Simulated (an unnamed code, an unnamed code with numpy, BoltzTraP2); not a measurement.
# HCl: Seebeck coefficient, 900 K against p-type doping, fitted and tested on a withheld row

The database entry behind the starting cell is an old determination (1933), so it need not match the best structure at ambient conditions.

System: HCl, 1 H and 1 Cl in the cell, space group I4/mmm. Cell as run: a = 5.328, b = 4.068, c = 4.068 Å, angles 81.8, 49.1, 49.1°, 2 atoms. From the study “HCl: band edges, effective masses and transport”.

Method: DFT PBEsol, scalar-relativistic, plane waves, PAW (unnamed code). Settings shared by all rows: cutoff 420 eV. Semilocal functionals usually give gaps that are too small, and light masses that are too light along with them.

Boltzmann transport in rigid bands with a constant relaxation time, without phonon drag. Mean of the diagonal.

Computed values, one withheld:

| p-type doping (cm⁻³) | Seebeck coefficient, 900 K (μV/K) |
| --- | --- |
| 1.000e17 | 1143.8 |
| 1.000e18 | ? |
| 3.000e18 | 850.7 |
| 1.000e19 | 747.0 |
| 3.000e19 | 652.3 |
| 1.000e20 | 548.6 |
| 3.000e20 | 454.0 |
| 1.000e21 | 350.6 |

Q: Choose a law, fit it, and give the withheld Seebeck coefficient, 900 K (p-type doping = 1.000e18 cm⁻³).

**Law.** For a non-degenerate semiconductor the Seebeck coefficient moves by (k/e) ln 10 = 198 μV/K for each decade of carriers, a straight line in log10 n. Only rows with |S| over 200 μV/K (a picked bound, near the onset of degeneracy) and past any maximum of |S| are used. In symbols, S = c0 + c1 log10 n, with Seebeck coefficient, 900 K in μV/K.

**Fit.** Least squares on 7 rows: the means are 19.3473 for log10 n and 678.143 for the value; the sums about the means are Sxx = 10.8383 and Sxy = -2149.58. So c1 = Sxy/Sxx = -198.331 and c0 = 678.143 − c1 × 19.3473 = 4515.31.

| p-type doping (cm⁻³) | log10 n | computed | fit | computed − fit |
| --- | --- | --- | --- | --- |
| 1.000e17 | 17 | 1143.8 | 1143.68 | 0.12 |
| 3.000e18 | 18.477 | 850.7 | 850.75 | -0.05 |
| 1.000e19 | 19 | 747.0 | 747.02 | -0.02 |
| 3.000e19 | 19.477 | 652.3 | 652.42 | -0.12 |
| 1.000e20 | 20 | 548.6 | 548.69 | -0.09 |
| 3.000e20 | 20.477 | 454.0 | 454.09 | -0.09 |
| 1.000e21 | 21 | 350.6 | 350.36 | 0.24 |

The slope is -198 μV/K a decade, 100 % of the non-degenerate 198.

**Prediction.** At p-type doping = 1.000e18 cm⁻³, log10 n = 18, so the law predicts 945.35 μV/K. The computed value is 945.4 μV/K, within one unit of its last digit of the prediction. The row lies between fitted rows, so this is an interpolation. The miss is of the size of the rounding of the printed values.

Wall times in the study that this comes from, which may hold more runs than are used here (unnamed code, PBEsol, HCl, 2 atoms, cutoff 420 eV), all on 2 threads of Arm Neoverse V2, shared host:

| run | k-mesh | dense mesh | runs | wall time |
| --- | --- | --- | --- | --- |
| SCF | 6×6×6 | – | 1 | 0.52 s |
| cell relaxation | 6×6×6 | – | 1 | 9.3 s |
| cell relaxation | 8×8×8 | – | 2 | 6.4 to 7.1 s each |
| SCF, dense-mesh levels and bands, from a saved state | 8×8×8 | 12×12×12 | 1 | 3.4 s |
| SCF and states at listed k-points, from a saved state | 8×8×8 | – | 3 | 1.5 to 2.4 s each |

[Hosts, paths, dates, database ids (printed as entryN), source tags and the programs' standing remarks are cut or masked in the printed files.]
